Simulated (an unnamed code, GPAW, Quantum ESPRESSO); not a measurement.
# The valence band of MgTe as photoemission sees it, part 2 of 8

What would valence photoemission of MgTe look like, and what sets its shape?

unnamed code, Quantum ESPRESSO 7.5 and GPAW 26.7.0; DFT, PBE, plane-wave PAW, default files, scalar-relativistic (the session's first sound run).

So far. Step 2 (The base run): At this level the gap is 2.56 eV on the path.

### Step 3. With spin–orbit coupling

This step: DFT, PBE, plane-wave PAW, default files, with spin-orbit coupling (unnamed code).

Spin–orbit coupling splits and shifts levels of heavy atoms, so the bands are solved again with spinors.

Input file input.yaml:

```yaml
crystal:
  lattice:
    - [4.52, 0.0, 0.0]
    - [-2.26, 3.9144348251, 0.0]
    - [0.0, 0.0, 7.33]
  atoms:
    - { symbol: Te, position: [0.6666666667, 0.3333333333, 0.885] }
    - { symbol: Te, position: [0.3333333333, 0.6666666667, 0.385] }
    - { symbol: Mg, position: [0.6666666667, 0.3333333333, 0.5] }
    - { symbol: Mg, position: [0.3333333333, 0.6666666667, 0.0] }
kpoints:
  mp_grid: { grid: [6, 6, 4] }
  band_path:
    path:
      - [[0.0, 0.0, 0.0], [0.5, 0.0, 0.0], [0.333333, 0.333333, 0.0], [0.0, 0.0, 0.0], [0.0, 0.0, 0.5], [0.5, 0.0, 0.5], [0.333333, 0.333333, 0.5], [0.0, 0.0, 0.5]]
      - [[0.5, 0.0, 0.5], [0.5, 0.0, 0.0]]
      - [[0.333333, 0.333333, 0.5], [0.333333, 0.333333, 0.0]]
    npoints: 10
scf:
  occupations: { method: fermi_dirac, width: 0.02 }
  n_extra_bands: 24
hamiltonian:
  xc: pbe
  pseudopotentials: { kind: paw_fr }
output:
  forces: true
  stress: true
  dos:
    projected: true
    de: 0.05
    e_range: [-28, 12]
    nscf_kmesh: { grid: [12, 12, 6] }
    method: { smearing: { sigma: 0.08, scheme: gaussian } }
  fatbands: true
magnetization:
  noncollinear: true
  spin_orbit: true
```

On the command line:

```console
$ dft run input.yaml --threads 2 --pin off --max-ram 6144MiB --backend cpu --events-out ev --progress --plain --runs-dir out
```

Numbers of over 12 decimals in the logs are rounded to 6 here.

The log of the run:

```text
[...]
non-collinear run that drives no moment, with spin-orbit: no starting moment large enough to seed its density (crystal.atoms[].spin), no starting occupations that ask for one, no magnetisation constraint and no magnetic field, so the semilocal B_xc is pinned to zero
Crystal: 4 atoms, lattice volume = 129.691 Å³
Basis set: ecut = 420 eV, 2539 PW (Γ), exchange–correlation on 64×64×100 points (8 copies of the dense FFT grid, shifted against one another)
Bands: 76, of which v1, the nominal top of the filled ones, is band 52 counted from 1 (51 counted from 0)
Symmetry: 12 space group operations + 12 with time reversal
[...]
k-points: 21 of 144 (time reversal used)
Projection manifold: j_resolved (fully-relativistic pseudo-atomic orbitals)
[...]
SCF iter   1: F=—  HF=-17816.579239 eV  |F-HF|=—  |Δ(HF+E_count)|=         —  Δρ=2.86e-2  dr2=7.76e-1  dr2_m=0.00e0 (ungated)  ethr=3.10e-3  |M|=0.00e0 ∫|m|=0.00e0 μB  |m|>n=0.0e0 m-floor=0.0e0 τ_xc=0.0e0  β_m=0.30  ⟨swp⟩=8.9  Hψ=9197  notcnv=0  defer=164
[...]
spin=Noncollinear: Resta preconditioning applied to the charge; magnetization (m_x, m_y, m_z) channels mix plain (no charge-response kernel on spin).
SCF iter   2: F=—  HF=-17816.486745 eV  |F-HF|=—  |Δ(HF+E_count)|=   9.25e-2  Δρ=1.99e-2  dr2=4.08e-1  dr2_m=0.00e0 (ungated)  ethr=1.49e-3  |M|=0.00e0 ∫|m|=0.00e0 μB  |m|>n=0.0e0 m-floor=0.0e0 τ_xc=0.0e0  β_m=0.64  ⟨swp⟩=2.0  Hψ=1972  notcnv=0  defer=369
[...]
SCF iter   8: F=-17816.467210 eV  HF=-17816.467210 eV  |F-HF|=1.34e-8  |Δ(HF+E_count)|=   2.16e-6  Δρ=3.58e-6  dr2=1.57e-8  dr2_m=0.00e0 (ungated)  ethr=1.92e-10  |M|=0.00e0 ∫|m|=0.00e0 μB  |m|>n=0.0e0 m-floor=0.0e0 τ_xc=0.0e0  ⟨swp⟩=13.4  Hψ=9599  notcnv=0
SCF 1 converged in 8 iterations: F = -17816.467210 eV  dr2 = 1.57e-8
[...]
NSCF: frozen V_eff on 93 k-points
[...]
SCF converged after 8 iterations
Magnetization: |M| = 0.0000 μB,  M = (+0.0000, +0.0000, +0.0000) μB
Absolute magnetization: 0.0000 μB (∫|m|)
  site 0: m = (+0.0000, +0.0000, +0.0000) μB, |m| = 0.0000 μB  (R = 1.13 Å)
  site 1: m = (+0.0000, +0.0000, +0.0000) μB, |m| = 0.0000 μB  (R = 1.13 Å)
  site 2: m = (+0.0000, +0.0000, +0.0000) μB, |m| = 0.0000 μB  (R = 1.13 Å)
  site 3: m = (+0.0000, +0.0000, +0.0000) μB, |m| = 0.0000 μB  (R = 1.13 Å)
Free energy (F): -17816.467210 eV
[...]
Internal energy: -17816.467210 eV  (E = F + TS)
E sigma→0 (E₀):  -17816.467210 eV
Fermi energy:    6.215155 eV
[...]
--- Forces (eV/Å), atoms counted from 1 ---
  atom   1  Te     0.00000000    -0.00000000    -0.23257876
  atom   2  Te    -0.00000000    -0.00000000    -0.23257876
  atom   3  Mg     0.00000000     0.00000000     0.23259717
  atom   4  Mg     0.00000000    -0.00000000     0.23259717
  max |Σ_I F_I| component: 3.68e-5 eV/Å
--- Stress (GPa, compression-positive) ---
        2.888240       0.000000      -0.000000
        0.000000       2.888240      -0.000000
        0.000000      -0.000000       1.503712
  P = ⅓ Tr σ = 2.4267 GPa (24.267 kbar)
--- Band table (eV; the first three rows and the last of 21) ---
  k-point 0: bands = [... 48 lower, 4.9389, 4.9389, 5.0461, 5.0461, 7.3841, 7.3841, 7.7350, 7.7350, ... 20 higher]
  k-point 1: bands = [... 48 lower, 4.5099, 4.5099, 4.8530, 4.8530, 7.8995, 7.8995, 8.0858, 8.0858, ... 20 higher]
  k-point 2: bands = [... 48 lower, 4.6581, 4.6581, 4.6581, 4.6581, 8.2786, 8.2786, 8.2786, 8.2786, ... 20 higher]
  k-point 20: bands = [... 48 lower, 4.0702, 4.0702, 4.2095, 4.2095, 8.6750, 8.6750, 8.6895, 8.6895, ... 20 higher]
```

Wall time 3.5 min (2 threads of Arm Neoverse V2, shared host); peak memory 1.1 GiB; 6.9 min of CPU time.

This step gave:

```yaml
free_energy: -17816.4672 eV
fermi_energy: 6.215 eV
pressure: 2.427 GPa
gap_on_the_k_mesh: 2.338 eV
gap_on_the_path: 2.338 eV
least_direct_gap_on_the_path: 2.338 eV
```

Electronic bands along the path, in eV, zero at the valence-band maximum; v1 is the highest filled band, c1 the lowest empty one:

| point | v4 | v3 | v2 | v1 | c1 | c2 | c3 | c4 |
| --- | --- | --- | --- | --- | --- | --- | --- | --- |
| Γ | -0.11 | -0.11 | 0.00 | 0.00 | 2.34 | 2.34 | 2.69 | 2.69 |
| halfway | -0.80 | -0.77 | -0.35 | -0.34 | 3.32 | 3.33 | 3.64 | 3.67 |
| M | -1.39 | -1.39 | -0.75 | -0.75 | 2.81 | 2.81 | 3.60 | 3.60 |
| halfway | -1.56 | -1.55 | -1.20 | -1.14 | 3.53 | 3.57 | 3.82 | 3.87 |
| K | -1.84 | -1.62 | -1.57 | -1.57 | 3.24 | 3.24 | 5.27 | 5.60 |
| halfway | -1.03 | -1.00 | -0.54 | -0.51 | 4.04 | 4.11 | 4.20 | 4.21 |
| Γ | -0.11 | -0.11 | 0.00 | 0.00 | 2.34 | 2.34 | 2.69 | 2.69 |
| halfway | -0.54 | -0.54 | -0.19 | -0.19 | 2.85 | 2.85 | 3.04 | 3.04 |
| A | -0.39 | -0.39 | -0.39 | -0.39 | 3.23 | 3.23 | 3.23 | 3.23 |
| halfway | -0.90 | -0.90 | -0.88 | -0.88 | 3.56 | 3.56 | 3.58 | 3.58 |
| L | -1.02 | -1.02 | -1.02 | -1.02 | 2.96 | 2.96 | 2.96 | 2.96 |
| halfway | -1.04 | -1.04 | -0.89 | -0.89 | 3.40 | 3.40 | 3.42 | 3.42 |
| H | -0.98 | -0.98 | -0.84 | -0.84 | 3.63 | 3.63 | 3.64 | 3.64 |
| halfway | -1.13 | -1.13 | -0.98 | -0.98 | 3.91 | 3.91 | 3.96 | 3.96 |
| A | -0.39 | -0.39 | -0.39 | -0.39 | 3.23 | 3.23 | 3.23 | 3.23 |
| jump to L | -1.02 | -1.02 | -1.02 | -1.02 | 2.96 | 2.96 | 2.96 | 2.96 |
| halfway | -1.22 | -1.22 | -0.80 | -0.80 | 2.88 | 2.88 | 2.97 | 2.97 |
| M | -1.39 | -1.39 | -0.75 | -0.75 | 2.81 | 2.81 | 3.60 | 3.60 |
| jump to H | -0.98 | -0.98 | -0.84 | -0.84 | 3.63 | 3.63 | 3.64 | 3.64 |
| halfway | -1.41 | -1.27 | -1.23 | -1.23 | 3.73 | 3.73 | 4.28 | 4.39 |
| K | -1.84 | -1.62 | -1.57 | -1.57 | 3.24 | 3.24 | 5.27 | 5.60 |

Of the projections kept (Te s, Te p, Mg s, not projected), the largest for each band there; the rest of the weight can lie on other orbitals:

| point | v4 | v3 | v2 | v1 | c1 | c2 | c3 | c4 |
| --- | --- | --- | --- | --- | --- | --- | --- | --- |
| Γ | Te p 0.99 | Te p 0.99 | Te p 0.98 | Te p 0.98 | Mg s 0.68 | Mg s 0.68 | Mg s 0.60 | Mg s 0.60 |
| M | Te p 0.95 | Te p 0.95 | Te p 0.97 | Te p 0.97 | not projected 0.60 | not projected 0.60 | not projected 0.57 | not projected 0.57 |
| K | Te p 0.91 | Te p 0.96 | Te p 0.96 | Te p 0.96 | not projected 0.99 | not projected 0.99 | Mg s 0.60 | Mg s 0.53 |
| Γ | Te p 0.99 | Te p 0.99 | Te p 0.98 | Te p 0.98 | Mg s 0.68 | Mg s 0.68 | Mg s 0.60 | Mg s 0.60 |
| A | Te p 0.97 | Te p 0.97 | Te p 0.97 | Te p 0.97 | Mg s 0.48 | Mg s 0.48 | Mg s 0.48 | Mg s 0.48 |
| L | Te p 0.96 | Te p 0.96 | Te p 0.96 | Te p 0.96 | not projected 0.59 | not projected 0.59 | not projected 0.59 | not projected 0.59 |

Side by side:

| quantity | this run | base run | difference |
| --- | --- | --- | --- |
| gap on the path (eV) | 2.3379 | 2.5615 | -0.224 |
| least direct gap on the path (eV) | 2.3379 | 2.5615 | -0.224 |
| gap on the k-mesh (eV) | 2.3379 | 2.5615 | -0.224 |

One result that differs is the gap on the path, 2.34 eV against 2.56 eV.

### Step 4. With LDA

This step: DFT, LDA, plane-wave PAW, default files, scalar-relativistic (unnamed code).

The run is repeated with LDA on the same cell, to see how much the levels hang on the functional.

input.yaml: that of step 3 with these lines changed.

```diff
@@ -20,6 +20,6 @@
   occupations: { method: fermi_dirac, width: 0.02 }
-  n_extra_bands: 24
+  n_extra_bands: 12
 hamiltonian:
-  xc: pbe
-  pseudopotentials: { kind: paw_fr }
+  xc: lda
+  pseudopotentials: { kind: paw }
 output:
@@ -32,6 +32,2 @@
     nscf_kmesh: { grid: [12, 12, 6] }
-    method: { smearing: { sigma: 0.08, scheme: gaussian } }
   fatbands: true
-magnetization:
-  noncollinear: true
-  spin_orbit: true
```

The log of the run:

```text
[...]
Crystal: 4 atoms, lattice volume = 129.691 Å³
Basis set: ecut = 420 eV, 2539 PW (Γ)
Bands: 38, of which v1, the nominal top of the filled ones, is band 26 counted from 1 (25 counted from 0)
Symmetry: 12 space group operations
[...]
k-points: 21 of 144 (time reversal used)
[...]
SCF iter   1: F=—  HF=-17460.978590 eV  |F-HF|=—  |Δ(HF+E_count)|=         —  Δρ=5.05e-3  dr2=1.23e-2  ethr=1.77e-3  ⟨swp⟩=7.6  Hψ=3998  notcnv=0  defer=17
[...]
SCF iter   6: F=-17460.969646 eV  HF=-17460.969646 eV  |F-HF|=4.32e-9  |Δ(HF+E_count)|=   2.59e-7  Δρ=3.28e-6  dr2=2.62e-8  ethr=1.92e-10  ⟨swp⟩=10.8  Hψ=4102  notcnv=0
SCF 1 converged in 6 iterations: F = -17460.969646 eV  dr2 = 2.62e-8
[...]
SCF converged after 6 iterations
Free energy (F): -17460.969646 eV
[...]
Internal energy: -17460.969646 eV  (E = F + TS)
E sigma→0 (E₀):  -17460.969646 eV
Fermi energy:    5.722315 eV
[...]
--- Forces (eV/Å), atoms counted from 1 ---
  atom   1  Te     0.00000000    -0.00000000    -0.21928546
  atom   2  Te    -0.00000000    -0.00000000    -0.21928546
  atom   3  Mg    -0.00000000     0.00000000     0.21929303
  atom   4  Mg     0.00000000    -0.00000000     0.21929303
  max |Σ_I F_I| component: 1.51e-5 eV/Å
--- Stress (GPa, compression-positive) ---
        0.290935       0.000000       0.000000
        0.000000       0.290935      -0.000000
       -0.000000      -0.000000      -0.907620
  P = ⅓ Tr σ = -0.1086 GPa (-1.086 kbar)
--- Band table (eV; the first three rows and the last of 21) ---
  k-point 0: bands = [... 22 lower, 3.9117, 4.4135, 4.4135, 4.5637, 6.8808, 7.3222, 9.7096, 9.7096, ... 8 higher]
  k-point 1: bands = [... 22 lower, 3.9786, 3.9786, 4.3328, 4.3328, 7.4848, 7.6098, 9.7404, 9.7404, ... 8 higher]
  k-point 2: bands = [... 22 lower, 4.1489, 4.1489, 4.1489, 4.1489, 7.8493, 7.8493, 9.9628, 9.9628, ... 8 higher]
  k-point 20: bands = [... 22 lower, 2.3746, 2.3746, 3.8684, 3.8684, 8.3156, 8.3156, 9.5562, 9.5562, ... 8 higher]
```

The job ended after 30 s (2 threads; peak memory 0.47 GiB).

Numbers from this step:

| Property | Result |
| --- | --- |
| free energy | -17460.9696 eV |
| Fermi energy | 5.722 eV |
| pressure | -0.1086 GPa |
| gap on the k-mesh | 2.317 eV |
| share of occupied states in no projected shell | 0.0179 of the occupied states in the window |
| gap on the path | 2.317 eV |
| least direct gap on the path | 2.317 eV |

The electronic bands at the labelled points (eV, zero at the valence-band maximum; v1 is the highest filled band, c1 the lowest empty one):

| point | v4 | v3 | v2 | v1 | c1 | c2 | c3 | c4 |
| --- | --- | --- | --- | --- | --- | --- | --- | --- |
| Γ | -0.65 | -0.15 | -0.15 | 0.00 | 2.32 | 2.76 | 5.15 | 5.15 |
| halfway | -1.79 | -1.10 | -0.38 | -0.34 | 3.43 | 3.70 | 4.88 | 5.45 |
| M | -2.11 | -1.43 | -1.09 | -0.61 | 2.91 | 3.70 | 4.16 | 5.45 |
| halfway | -2.10 | -1.82 | -1.20 | -1.12 | 3.67 | 3.97 | 4.72 | 5.62 |
| K | -2.63 | -1.59 | -1.53 | -1.53 | 3.34 | 5.70 | 5.70 | 5.95 |
| halfway | -2.16 | -1.30 | -0.68 | -0.44 | 4.19 | 4.29 | 4.55 | 4.75 |
| Γ | -0.65 | -0.15 | -0.15 | 0.00 | 2.32 | 2.76 | 5.15 | 5.15 |
| halfway | -0.58 | -0.58 | -0.23 | -0.23 | 2.92 | 3.05 | 5.18 | 5.18 |
| A | -0.41 | -0.41 | -0.41 | -0.41 | 3.29 | 3.29 | 5.40 | 5.40 |
| halfway | -1.12 | -1.12 | -0.77 | -0.77 | 3.67 | 3.67 | 4.88 | 4.88 |
| L | -1.06 | -1.06 | -0.98 | -0.98 | 3.04 | 3.04 | 4.07 | 4.07 |
| halfway | -1.72 | -1.72 | -0.77 | -0.77 | 3.51 | 3.51 | 4.63 | 4.63 |
| H | -2.19 | -2.19 | -0.69 | -0.69 | 3.75 | 3.75 | 4.99 | 4.99 |
| halfway | -1.21 | -1.21 | -0.93 | -0.93 | 4.05 | 4.05 | 4.90 | 4.90 |
| A | -0.41 | -0.41 | -0.41 | -0.41 | 3.29 | 3.29 | 5.40 | 5.40 |
| jump to L | -1.06 | -1.06 | -0.98 | -0.98 | 3.04 | 3.04 | 4.07 | 4.07 |
| halfway | -1.68 | -1.33 | -0.85 | -0.76 | 2.96 | 3.07 | 4.62 | 4.90 |
| M | -2.11 | -1.43 | -1.09 | -0.61 | 2.91 | 3.70 | 4.16 | 5.45 |
| jump to H | -2.19 | -2.19 | -0.69 | -0.69 | 3.75 | 3.75 | 4.99 | 4.99 |
| halfway | -2.51 | -1.79 | -1.10 | -1.10 | 3.83 | 4.50 | 4.50 | 5.85 |
| K | -2.63 | -1.59 | -1.53 | -1.53 | 3.34 | 5.70 | 5.70 | 5.95 |

Of the projections kept (Te s, Te p, Mg s, not projected), the largest for each band there; the rest of the weight can lie on other orbitals:

| point | v4 | v3 | v2 | v1 | c1 | c2 | c3 | c4 |
| --- | --- | --- | --- | --- | --- | --- | --- | --- |
| Γ | Te p 0.97 | Te p 0.99 | Te p 0.99 | Te p 0.98 | Mg s 0.69 | Mg s 0.61 | not projected 1.00 | not projected 1.00 |
| M | Te p 0.93 | Te p 0.97 | Te p 0.94 | Te p 0.98 | not projected 0.60 | not projected 0.54 | not projected 0.62 | not projected 0.99 |
| K | Te p 0.98 | Te p 0.97 | Te p 0.95 | Te p 0.95 | not projected 0.99 | Mg s 0.57 | Mg s 0.57 | not projected 1.00 |
| Γ | Te p 0.97 | Te p 0.99 | Te p 0.99 | Te p 0.98 | Mg s 0.69 | Mg s 0.61 | not projected 1.00 | not projected 1.00 |
| A | Te p 0.98 | Te p 0.98 | Te p 0.98 | Te p 0.98 | Mg s 0.49 | Mg s 0.49 | not projected 0.99 | not projected 0.99 |
| L | Te p 0.97 | Te p 0.97 | Te p 0.96 | Te p 0.96 | not projected 0.59 | not projected 0.59 | not projected 0.77 | not projected 0.77 |

Maxima picked by a test of local sharpness, so broad peaks and shoulders can be missing; peaks within 0.45 eV of a curve's cut are left out. Valence peaks, by row:

| photon energy (eV) | binding energy (eV) | height (% of the maximum within 13 eV) | main shell | its share (%) |
| --- | --- | --- | --- | --- |
| 21.2 | 3.086 | 51.17 | Te 5p | 96.99 |
| 21.2 | 2.036 | 39.57 | Te 5p | 99.26 |
| 21.2 | 0.7357 | 100 | Te 5p | 99.87 |
| 60 | 9.836 | 90.69 | Te 5s | 92.27 |
| 60 | 3.086 | 75.89 | Te 5p | 62.71 |
| 60 | 2.036 | 44.24 | Te 5p | 85.11 |
| 60 | 0.7357 | 100 | Te 5p | 95.77 |
| 600 | 9.836 | 78.94 | Te 5s | 96.93 |
| 600 | 3.086 | 59.65 | Te 5p | 82.49 |
| 600 | 2.036 | 41.64 | Te 5p | 93.51 |
| 600 | 0.7357 | 100 | Te 5p | 99.01 |
| 1487 | 9.836 | 74.73 | Te 5s | 97.95 |
| 1487 | 3.086 | 56.28 | Te 5p | 87.73 |
| 1487 | 2.036 | 41.07 | Te 5p | 95.12 |
| 1487 | 0.7357 | 100 | Te 5p | 99.35 |
| 5950 | 9.836 | 100 | Te 5s | 99.15 |
| 5950 | 3.086 | 48.42 | Te 5p | 89.57 |
| 5950 | 2.036 | 36.26 | Te 5p | 94.63 |
| 5950 | 0.7357 | 87.88 | Te 5p | 99.3 |

Spectra as before, but with a recipe of its own (widths, and in some runs the light), which changes peak heights and what is resolved: Gaussian 0.1 eV, Lorentzian 0.05 eV plus 0.05 times the binding energy, unpolarised light, analyser at 90°, Fermi edge at 20 K; some photon energies differ too.

The two runs compared:

| quantity | this run | base run | difference |
| --- | --- | --- | --- |
| gap on the path (eV) | 2.3172 | 2.5615 | -0.244 |
| least direct gap on the path (eV) | 2.3172 | 2.5615 | -0.244 |
| gap on the k-mesh (eV) | 2.3172 | 2.5615 | -0.244 |

The two runs differ clearly in the gap on the k-mesh: 2.32 eV against 2.56 eV.

At this level the gap is 2.32 eV on the path.

### Step 5. A coarser DOS mesh

This step: DFT, PBE, plane-wave PAW, default files, scalar-relativistic (unnamed code).

A coarser mesh is cheaper; this run shows what it does to the DOS.

input.yaml, the sections that differ from step 4:

```yaml
kpoints:
  mp_grid: { grid: [6, 6, 4] }
hamiltonian:
  xc: pbe
  pseudopotentials: { kind: paw }
output:
  forces: true
  stress: true
  dos:
    projected: true
    de: 0.05
    e_range: [-28, 12]
    nscf_kmesh: { grid: [6, 6, 4] }
# crystal, scf: as in step 4
```

The log of the run:

```text
[...]
Crystal: 4 atoms, lattice volume = 129.691 Å³
Basis set: ecut = 420 eV, 2539 PW (Γ), exchange–correlation on 64×64×100 points (8 copies of the dense FFT grid, shifted against one another)
Bands: 38, of which v1, the nominal top of the filled ones, is band 26 counted from 1 (25 counted from 0)
Symmetry: 12 space group operations
[...]
k-points: 21 of 144 (time reversal used)
[...]
SCF iter   1: F=—  HF=-17810.981242 eV  |F-HF|=—  |Δ(HF+E_count)|=         —  Δρ=8.11e-4  dr2=1.28e-3  ethr=1.77e-3  ⟨swp⟩=8.0  Hψ=3994  notcnv=0  defer=17
[...]
SCF iter   6: F=-17810.978008 eV  HF=-17810.978008 eV  |F-HF|=3.46e-9  |Δ(HF+E_count)|=   2.24e-7  Δρ=4.44e-6  dr2=1.96e-8  ethr=1.92e-10  ⟨swp⟩=9.4  Hψ=4400  notcnv=0
SCF 1 converged in 6 iterations: F = -17810.978008 eV  dr2 = 1.96e-8
[...]
SCF converged after 6 iterations
Free energy (F): -17810.978008 eV
[...]
Internal energy: -17810.978008 eV  (E = F + TS)
E sigma→0 (E₀):  -17810.978008 eV
Fermi energy:    6.099367 eV
[...]
--- Forces (eV/Å), atoms counted from 1 ---
  atom   1  Te     0.00000000    -0.00000000    -0.23324070
  atom   2  Te    -0.00000000    -0.00000000    -0.23324070
  atom   3  Mg    -0.00000000     0.00000000     0.23326429
  atom   4  Mg     0.00000000    -0.00000000     0.23326429
  max |Σ_I F_I| component: 4.72e-5 eV/Å
--- Stress (GPa, compression-positive) ---
        2.873105       0.000000       0.000000
        0.000000       2.873105      -0.000000
        0.000000      -0.000000       1.486519
  P = ⅓ Tr σ = 2.4109 GPa (24.109 kbar)
--- Band table (eV; the first three rows and the last of 21) ---
  k-point 0: bands = [... 22 lower, 4.1663, 4.6672, 4.6672, 4.8185, 7.3801, 7.7335, 10.0363, 10.0363, ... 8 higher]
  k-point 1: bands = [... 22 lower, 4.2332, 4.2332, 4.5866, 4.5866, 7.8977, 8.0786, 10.0644, 10.0644, ... 8 higher]
  k-point 2: bands = [... 22 lower, 4.4030, 4.4030, 4.4030, 4.4030, 8.2757, 8.2757, 10.2830, 10.2830, ... 8 higher]
  k-point 20: bands = [... 22 lower, 2.6572, 2.6572, 4.1263, 4.1263, 8.6820, 8.6820, 9.9423, 9.9423, ... 8 higher]
```

The job ended after 7.2 s (2 threads; peak memory 0.38 GiB; 14 s of CPU time).

This step gave:

```
free energy                                    : -17810.9780 eV
Fermi energy                                   : 6.099 eV
pressure                                       : 2.411 GPa
gap on the k-mesh                              : 2.562 eV
share of occupied states in no projected shell : 0.0177 of the occupied states in the window
```

The DOS has structure finer than the step of the table below, so its rows give means over 1 eV, whole bins alone (the curve runs from -11.9 to 8.26 eV). Peaks (eV: height): total -9.6: 11.6, -3.0: 6.95, -0.8: 8.26, 4.8: 6.07; Te 5p -3.0: 5.07, -0.8: 7.94; Te 5s -9.6: 11.3; Mg 3s -9.8: 0.776, -3.0: 1.70, 3.8: 1.55, 4.8: 1.11; Mg 3p* 4.8: 4.29, 5.9: 3.72, 6.8: 4.31, 7.6: 4.37.

* holds the states left over by the projection beside any projected weight of its own. DOS against E, zero at the valence-band maximum; means over each step; values in states/eV/cell:

| E (eV) | total | Te 5p | Te 5s | Mg 3s | Mg 3p* |
| --- | --- | --- | --- | --- | --- |
| -11 | 0.00123 | 0 | 8.6e-4 | 3.7e-4 | 0 |
| -10 | 3.98 | 0.0138 | 3.57 | 0.387 | 0.0127 |
| -9 | 0.0179 | 4.4e-5 | 0.0178 | 5.1e-5 | 8.5e-5 |
| -8 | 0 | 0 | 0 | 0 | 0 |
| -7 | 0 | 0 | 0 | 0 | 0 |
| -6 | 0 | 0 | 0 | 0 | 0 |
| -5 | 0 | 0 | 0 | 0 | 0 |
| -4 | 3.9e-4 | 2.9e-4 | 0 | 9.7e-5 | 0 |
| -3 | 3.25 | 2.39 | 0.0757 | 0.752 | 0.0288 |
| -2 | 2.65 | 2.39 | 0.0464 | 0.153 | 0.0626 |
| -1 | 5.37 | 5.13 | 0.0158 | 0.0609 | 0.162 |
| 0 | 0.725 | 0.707 | 1.3e-4 | 4.6e-4 | 0.0174 |
| 1 | 0 | 0 | 0 | 0 | 0 |
| 2 | 0 | 0 | 0 | 0 | 0 |
| 3 | 0.627 | 0.0631 | 0.0303 | 0.194 | 0.340 |
| 4 | 3.40 | 0.385 | 0.128 | 0.936 | 1.95 |
| 5 | 3.73 | 0.311 | 0.0518 | 0.597 | 2.77 |
| 6 | 3.52 | 0.147 | 0.0168 | 0.234 | 3.12 |
| 7 | 3.28 | 0.137 | 0.0150 | 0.252 | 2.88 |

(Part 2 of 8 ends here.)

[Logs are printed without paths, hosts, clocks, repeated set-up lines and the standing remarks that a program may print on its own settings, such as how far it seeks lower states.]

[Hosts, paths, dates, database ids (printed as entryN), source tags and the programs' standing remarks are cut or masked in the printed files.]

[Maps of the electrostatic potential energy from the unnamed code leave out the sawtooth potential of an applied field or a dipole correction, so their vacuum need not be flat; work functions include it.]

[Peak lists hold at most the 14 tallest peaks of each spectrum; further lines can be left out.]
